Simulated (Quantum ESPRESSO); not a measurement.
# SmCu: parallel and opposed starts, part 2 of 2

Wanted: the moments of SmCu and the energy of each order that was tried.

Quantum ESPRESSO 7.5; PBE with U = 4.8 eV on Sm f (atomic projectors); plane waves with SSSP 1.3 efficiency PBE potentials, no spin-orbit coupling.

So far, absolute magnetization (μB): step 2 (start 1: ferro +) 6.36.

## Step 5: Run 4 (antiferro q=(1/2,1/2,1/2) +−)

This order needs a doubled cell of 4 atoms.

Contents of pw.in:

```
&CONTROL
  calculation = 'scf'
  prefix = 'pwscf'
  outdir = './tmp'
  pseudo_dir = './pseudo'
  disk_io = 'nowf'
/
&SYSTEM
  ibrav = 0
  celldm(1) = 8
  nat = 4
  ntyp = 3
  ecutwfc = 55
  ecutrho = 440
  nbnd = 36
  occupations = 'smearing'
  smearing = 'fd'
  degauss = 0.00734986
  nspin = 2
  starting_magnetization(1) = 0.3125
  starting_magnetization(2) = -0.3125
  starting_magnetization(3) = 0
/
&ELECTRONS
  conv_thr = 8d-09
  electron_maxstep = 150
  mixing_beta = 0.3
/
ATOMIC_SPECIES
Sm1   150.3600 Sm.paw.z_16.atompaw.wentzcovitch.v1.2.upf
Sm2   150.3600 Sm.paw.z_16.atompaw.wentzcovitch.v1.2.upf
Cu     63.5460 Cu.paw.z_11.ld1.psl.v1.0.0-low.upf
CELL_PARAMETERS alat
   1.6637032772021    0.0000000000000    0.0000000000000
   0.8318516386011    0.8318516386011    0.0000000000000
   0.8318516386011    0.0000000000000    0.8318516386011
ATOMIC_POSITIONS crystal
Sm1     0.7500000000    0.5000000000    0.5000000000
Sm2     0.2500000000    0.5000000000    0.5000000000
Cu      0.0000000000    0.0000000000    0.0000000000
Cu      0.5000000000    0.0000000000    0.0000000000
K_POINTS automatic
4 8 8 0 0 0
HUBBARD {atomic}
U Sm1-4f 4.8000
U Sm2-4f 4.8000
```

Launch:

```bash
> OMP_NUM_THREADS=1 mpirun -n 2 pw.x -nk 2 -in pw.in > pw.out
```

Output:

```text
     [... lines left out ...]
Program PWSCF v.7.5 starts
     [... lines left out ...]
     number of atoms/cell      =            4
     [... lines left out ...]
     number of electrons       =        54.00
     number of Kohn-Sham states=           36
     kinetic-energy cutoff     =      55.0000  Ry
     charge density cutoff     =     440.0000  Ry
     scf convergence threshold =      8.0E-09
     [... lines left out ...]
     48 Sym. Ops., with inversion, found (24 have fractional translation)
     [... lines left out ...]
     number of k points=    19  Fermi-Dirac smearing, width (Ry)=  0.0073
     [... lines left out ...]
     iteration # 31     ecut=    55.00 Ry     beta= 0.30
     [... lines left out ...]
     Magnetic moment per site  (integrated on atomic sphere of radius R)
     atom   1 (R=0.297)  charge= 13.8230  magn=  5.7593
     atom   2 (R=0.297)  charge= 13.8230  magn= -5.7592
     atom   3 (R=0.297)  charge= 10.5901  magn= -0.0000
     atom   4 (R=0.297)  charge= 10.5901  magn= -0.0000
     [... lines left out ...]
     Tr[ns(  1)] (up, down, total) =   5.87433  0.01574  5.89007
     [... lines left out ...]
     Tr[ns(  2)] (up, down, total) =   0.01574  5.87429  5.89003
     [... lines left out ...]
     the Fermi energy is    12.4712 ev
!    total energy              =   -1634.49524297 Ry
     [... lines left out ...]
     estimated scf accuracy    <          3.1E-09 Ry
     smearing contrib. (-TS)   =      -0.03245436 Ry
     [... lines left out ...]
     total magnetization       =    -0.00 Bohr mag/cell
     absolute magnetization    =    11.88 Bohr mag/cell
     convergence has been achieved in  31 iterations
```

It took 6.7 min on 2 MPI ranks of Arm Neoverse V1, shared host; peak memory 1.2 GiB; 13 min of CPU time.

Read from the output:

```yaml
smearing_term_ts: 0.4416 eV
magnetization: 0 μB
absolute_magnetization: 11.88 μB
final_state: antiferromagnetic
largest_moment: 5.759 μB
```

## Step 6: Run 5 (no spin polarisation)

Contents of pw.in:

```
&CONTROL
  calculation = 'scf'
  prefix = 'pwscf'
  outdir = './tmp'
  pseudo_dir = './pseudo'
  disk_io = 'nowf'
/
&SYSTEM
  ibrav = 0
  celldm(1) = 8
  nat = 2
  ntyp = 2
  ecutwfc = 55
  ecutrho = 440
  nbnd = 20
  occupations = 'smearing'
  smearing = 'fd'
  degauss = 0.00734986
/
&ELECTRONS
  conv_thr = 4d-09
  electron_maxstep = 150
  mixing_beta = 0.3
/
ATOMIC_SPECIES
Sm    150.3600 Sm.paw.z_16.atompaw.wentzcovitch.v1.2.upf
Cu     63.5460 Cu.paw.z_11.ld1.psl.v1.0.0-low.upf
CELL_PARAMETERS alat
   0.8318516386011    0.0000000000000    0.0000000000000
   0.0000000000000    0.8318516386011    0.0000000000000
   0.0000000000000    0.0000000000000    0.8318516386011
ATOMIC_POSITIONS crystal
Sm      0.5000000000    0.5000000000    0.5000000000
Cu      0.0000000000    0.0000000000    0.0000000000
K_POINTS automatic
8 8 8 0 0 0
HUBBARD {atomic}
U Sm-4f 4.8000
```

Output:

```text
     [... lines left out ...]
Program PWSCF v.7.5 starts
     [... lines left out ...]
     number of atoms/cell      =            2
     [... lines left out ...]
     number of electrons       =        27.00
     number of Kohn-Sham states=           20
     kinetic-energy cutoff     =      55.0000  Ry
     charge density cutoff     =     440.0000  Ry
     scf convergence threshold =      4.0E-09
     [... lines left out ...]
     48 Sym. Ops., with inversion, found
     [... lines left out ...]
     number of k points=    35  Fermi-Dirac smearing, width (Ry)=  0.0073
     [... lines left out ...]
     iteration # 23     ecut=    55.00 Ry     beta= 0.30
     [... lines left out ...]
     Tr[ns(  1)] =   5.48486
     [... lines left out ...]
     the Fermi energy is    12.6320 ev
!    total energy              =    -816.52050917 Ry
     [... lines left out ...]
     estimated scf accuracy    <          9.8E-10 Ry
     smearing contrib. (-TS)   =      -0.05771798 Ry
     [... lines left out ...]
     convergence has been achieved in  23 iterations
```

The job ended after 53 s (2 MPI ranks; peak memory 0.56 GiB; 1.7 min of CPU time).

Numbers from this step:

```
smearing term TS : 0.7853 eV
final state      : non-magnetic (no spin polarisation)
```

## Step 7: The states side by side

An order is kept where moments of 0.15 μB or more survive with the typed signs; meshes match where a doubled cell samples the same k points as the first cell.

Orders:

```
                       start        final state  typed order kept  energy over the lowest (meV a seeded atom)  largest site moment (μB)  net moment (μB a cell of the first run)  mesh matched  CPU time (s)
                     ferro +      ferromagnetic               yes                                       595.1                     5.869                                    6.329           yes         245.1
    antiferro q=(0,0,1/2) +-  antiferromagnetic               yes                                           0                      5.61                                        0           yes          1656
antiferro q=(1/2,1/2,1/2) +-  antiferromagnetic               yes                                       590.4                     5.759                                        0           yes           802
        no spin polarisation       non-magnetic                 -                                       10483                         0                                        0           yes         104.9
```

## Step 8: Fillings of the first corrected shells

```
                       start  type  spin                         occupation numbers
                     ferro +    Sm    up  0.829 0.829 0.829 0.836 0.858 0.858 0.858
                     ferro +    Sm  down  0.002 0.002 0.002 0.002 0.002 0.002 0.003
    antiferro q=(0,0,1/2) +-   Sm1    up  0.555 0.557 0.557 0.994 0.994 0.994 0.995
    antiferro q=(0,0,1/2) +-   Sm1  down  0.002 0.002 0.002 0.003 0.003 0.003 0.003
    antiferro q=(0,0,1/2) +-   Sm2    up  0.002 0.002 0.002 0.003 0.003 0.003 0.003
    antiferro q=(0,0,1/2) +-   Sm2  down  0.555 0.557 0.557 0.994 0.994 0.994 0.995
antiferro q=(1/2,1/2,1/2) +-   Sm1    up  0.799 0.799 0.799 0.831 0.831 0.831 0.983
antiferro q=(1/2,1/2,1/2) +-   Sm1  down  0.002 0.002 0.002 0.002 0.002 0.002 0.003
antiferro q=(1/2,1/2,1/2) +-   Sm2    up  0.002 0.002 0.002 0.002 0.002 0.002 0.003
antiferro q=(1/2,1/2,1/2) +-   Sm2  down  0.799 0.799 0.799 0.831 0.831 0.831 0.983
```

## Step 9: Summary of results

| Property | Result |
| --- | --- |
| moments, largest by run | 5.87, 5.61, 5.76, 0 μB |
| spread of the energies of the runs with moments | 595 meV a seeded atom |

**Reading.** Under a U these runs seem to end in unlike orbital states: the fillings of their corrected shells differ, or their energies lie too far apart for exchange alone. The differences are then no exchange energies, and the ranking says little of the magnetic order. Seeding all runs from one set of occupation matrices is the usual remedy. Open 4f shells have many stationary orbital fillings, so the state need not be the lowest, and spin-only moments miss the orbital part. Energies are free energies at an electronic temperature of 1160 K, which lowers moments and differences where the moments are itinerant. Degenerate orbitals of a corrected shell are partly filled. Whether a state of lower symmetry lies under this one was not tested; under a U it often does.

[Logs and program files are shortened in this print: banners, set-up blocks, solver, clock and traceback lines can be left out without a mark of their own.]

[Logs are printed without paths, hosts, clocks, repeated set-up lines and the standing remarks that a program may print on its own settings, such as how far it seeks lower states.]

[Hosts, paths, dates, database ids (printed as entryN), source tags and the programs' standing remarks are cut or masked in the printed files.]

[Where a cell is said to come from a database of computed structures, the database is the Materials Project.]
